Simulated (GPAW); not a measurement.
# Basis-set limit of the G₀W₀ gap of cubic boron nitride from two runs

A G₀W₀ gap rises or falls as empty bands and plane waves are added to the screening, and the cost grows much faster than the accuracy. For a wide-gap insulator such as zinc-blende BN, it is useful to know whether two affordable runs, far apart in size, give the same limit as a larger calculation extrapolated from three closely spaced cutoffs.

## Why the error falls as the inverse three-halves power

We start from the static Coulomb-hole energy of a state $n$,

$$\Sigma_n^{\rm CH}=\frac12\int|\psi_n(\mathbf r)|^2\,W_p(\mathbf r,\mathbf r)\,d^3r,\qquad W_p=W-v,$$

where $v$ is the bare and $W$ the screened Coulomb interaction. The terms lost by truncation have wavenumbers $G>G_c$. Three approximations apply to them.

First, high empty states are taken as free-electron-like. The number of bands below energy $E$ in a cell of volume $V$ is then

$$N=\frac{V}{6\pi^2}\left(\frac{2mE}{\hbar^2}\right)^{3/2}.$$

Second, the electrons respond at large $G$ as if independent, and the density $n(\mathbf r)$ is treated as locally uniform. The static response is $-4mn/\hbar^2G^2$. With a factor $v=e^2/\varepsilon_0G^2$ on each side,

$$W_p(G)\simeq-\frac{4mn}{\hbar^2}\left(\frac{e^2}{\varepsilon_0}\right)^2\frac{1}{G^6}.$$

Third, all energies other than the kinetic energy $\hbar^2G^2/2m$ are neglected. The static form counts this energy only for the excited medium. In G₀W₀ the intermediate electron recoils with the same energy, which doubles the denominator and halves the contribution. The truncated level therefore lies above its limit by

$$\delta\varepsilon_n=\frac{m}{\hbar^2}\left(\frac{e^2}{\varepsilon_0}\right)^2\bar n_n\int_{G_c}^{\infty}\frac{4\pi G^2\,dG}{(2\pi)^3G^6}
=\frac{m e^4\,\bar n_n}{6\pi^2\varepsilon_0^2\hbar^2G_c^3},$$

with $\bar n_n=\int n(\mathbf r)|\psi_n(\mathbf r)|^2d^3r$, the density that the state samples.

Since $G_c^2$ is proportional to the screening cutoff $E^\chi$, the error is $b_n(E^\chi)^{-3/2}$. It is also proportional to $1/N$, provided that bands and cutoff rise together. If only one is raised, the other still excludes the missing terms, and the result settles on a false plateau.

For the gap,

$$E_g(E^\chi)=E_{g,\infty}+b\,(E^\chi)^{-3/2},\qquad b=b_c-b_v,$$

where $c$ and $v$ denote the conduction and valence edges. Both edges fall as the basis grows. Their drifts cancel fully only if both states sample the same density.

## The two runs

The gap is indirect, from $\Gamma$ to $X$, and both points lie on the mesh. Starting structures of one or more of the runs were taken from the Crystallography Open Database.

| quantity | symbol | value | unit | origin |
| --- | --- | --- | --- | --- |
| origin of the cell | $\text{cell}$ | measured (diffraction) | – | structure |
| k-point mesh of the calculation | $\mathbf{k}$ | 8×8×8 | – | setting of the run |
| band edges on the mesh: valence top, conduction bottom (fractional k); the true edges may lie off the mesh | $\mathbf{k}_v, \mathbf{k}_c$ | (0, 0, 0), (0.5, 0.5, 0) | – | computed [1] |
| Kohn-Sham gap on the mesh | $E_g^{KS}$ | 4.457 | eV | computed [1] |
| bands, run 1 | $N_1$ | 28 | – | setting of the run |
| screening cutoff, run 1 | $E^\chi_1$ | 105 | eV | setting of the run |
| quasiparticle gap on the mesh, run 1 | $E_{g,1}$ | 5.766 | eV | computed [1] |
| shift of the valence top, run 1 | $\Delta_{v,1}$ | −0.390 | eV | computed [1] |
| bands, run 2 | $N_2$ | 81 | – | setting of the run |
| screening cutoff, run 2 | $E^\chi_2$ | 210 | eV | setting of the run |
| quasiparticle gap on the mesh, run 2 | $E_{g,2}$ | 6.021 | eV | computed [1] |
| shift of the valence top, run 2 | $\Delta_{v,2}$ | −0.896 | eV | computed [1] |
| screening cutoff, run 3 | $E^\chi_3$ | 350 | eV | setting of the run |

[1] Computed: GPAW 26.7.0, G0W0 on PBE, plane waves, PAW.

The band count rises by a factor of about 2.9 between the runs, close to the $2^{3/2}\approx2.8$ expected for a doubled cutoff. The change of the variable is

$$\delta x=105^{-3/2}-210^{-3/2}=6.008\times10^{-4}\ \mathrm{eV^{-3/2}}.$$

The two gaps fix the coefficient,

$$b=\frac{E_{g,1}-E_{g,2}}{\delta x}=\frac{5.766-6.021}{6.008\times10^{-4}}=-424\ \mathrm{eV^{5/2}},$$

and the limit,

$$E_{g,\infty}=E_{g,2}-b\,(E^\chi_2)^{-3/2}=6.021+424\times210^{-3/2}=6.160\ \mathrm{eV}.$$

The same procedure for the shift of the valence top gives

$$b_v=\frac{\Delta_{v,1}-\Delta_{v,2}}{\delta x}=\frac{-0.390+0.896}{6.008\times10^{-4}}=842\ \mathrm{eV^{5/2}},$$

$$\Delta_{v,\infty}=\Delta_{v,2}-b_v(E^\chi_2)^{-3/2}=-0.896-842\times210^{-3/2}=-1.17\ \mathrm{eV}.$$

The predicted rise of the gap beyond run 2 is

$$\delta=E_{g,\infty}-E_{g,2}=6.160-6.021=0.14\ \mathrm{eV},$$

and the share of the valence drift left in the gap is

$$\left|\frac{b}{b_v}\right|=\frac{424}{842}=0.50.$$

The signs agree with the derivation: $b_v$ is positive, and $b_c=b+b_v\approx420\ \mathrm{eV^{5/2}}$ is positive but smaller. The valence top, built mainly from nitrogen p states, samples more density than the conduction bottom. The absolute position of the valence edge, as needed for a band offset, is thus harder to converge than the gap.

| step | symbol | value | unit |
| --- | --- | --- | --- |
| change of the variable between the runs | $\delta x$ | 6.008×10⁻⁴ | eV^(-3/2) |
| coefficient for the gap | $b$ | −424 | eV^(5/2) |
| limit of the gap | $E_{g,\infty}$ | 6.160 | eV |
| coefficient for the valence edge | $b_v$ | 842 | eV^(5/2) |
| limit of the valence shift | $\Delta_{v,\infty}$ | −1.17 | eV |
| predicted change from run 2 | $\delta$ | 0.14 | eV |
| share of the valence edge's drift that is left in the gap | $∣b/b_v∣$ | 0.50 | – |

## Against the three-cutoff extrapolation

| quantity | model | reference value | unit | model less reference |
| --- | --- | --- | --- | --- |
| gap, against the program's extrapolated value | 6.160 | 6.193 (a) | eV | −0.033 |
| change from run 2 | 0.14 | 0.17 (a) | eV | −0.0300 |

(a) Full calculation, as in [1].

The two-run limit lies 0.033 eV below the program's value and recovers about four fifths of the rise beyond run 2. The two rows of the comparison contain the same miss, because both changes are counted from the same gap. The reference is itself an extrapolation with the same power law, fitted near a cutoff of 350 eV. The comparison therefore tests whether widely spaced runs reach the same limit, and does not test the law independently.

The main cause is that run 1 lies short of the asymptotic range. Towards small $G$ the expression $1/G^6$ grows much faster than the true screened part, which in an insulator ends up rising only as $1/G^2$. The actual truncation error at a low cutoff is then smaller than the law implies, the gap of run 1 lies above the asymptotic line, and the limit drawn from the two runs comes out too low. This argument gives the observed sign if the valence edge dominates, as it does here.

The size is also reasonable. The limit changes by $-(E^\chi_2)^{-3/2}/\delta x$, or about $-0.55$, times an error in $E_{g,1}$, so run 1 would have to lie roughly 0.06 eV above the asymptotic line if run 2 were already on it. That is about 15% of the estimated truncation error of run 1. The valence and plasmon energies neglected in the derivation are not small beside 105 eV, so a correction of this order is plausible.

The full calculation bears this out: the line through its gaps near 350 eV, carried back to lower cutoffs, passes close to run 2 but about 0.05 eV below run 1. Two widely spaced runs thus reach the limit of the larger calculation to within a few hundredths of an eV, and the smaller run sets most of the remaining difference.

## Range of validity

The law holds when the screening cutoff is well above the valence and plasmon energies and the density varies little over a length $1/G_c$. Below that range, collective screening and band structure take over, and no single power describes the error. Compact d or semicore states delay the asymptotic range to higher cutoffs. At very high cutoffs, the quality of the atomic potentials and the wave-function basis sets the limit.

Ordinary temperatures and light doping hardly alter the large-$G$ tail, though lattice vibrations and free carriers can change the gap itself. In a larger cell or a slab with vacuum, the power of the cutoff remains, but the required number of bands grows with the volume. Where short-range correlation is strong, corrections beyond G₀W₀ change the coefficient and the limit. The limit found here belongs to these potentials and this $\mathbf k$ mesh; it is not a prediction of the measured gap with all other errors removed.

Wall times in the study that this comes from, which may hold more runs than are used here (GPAW, PBE, BN, 2 atoms, cutoff 600 eV), all on 4 MPI ranks of Intel Xeon Platinum 8488C (Sapphire Rapids), shared host:

| run | k-mesh | bands | screening cutoff | frequencies | wall time |
| --- | --- | --- | --- | --- | --- |
| SCF | 12×12×12 | – | – | – | 4.2 s |
| states at fixed density | 8×8×8 | 185 | – | – | 4.1 s |
| G0W0 | 8×8×8 | 28 | 105 eV | plasmon pole | 22 s |
| G0W0 | 8×8×8 | 81 | 210 eV | plasmon pole | 58 s |
| G0W0 | 8×8×8 | – | 350 eV | plasmon pole | 8 min |

Each time is that of one step. Some steps read the files of earlier runs, which need not all be listed here.
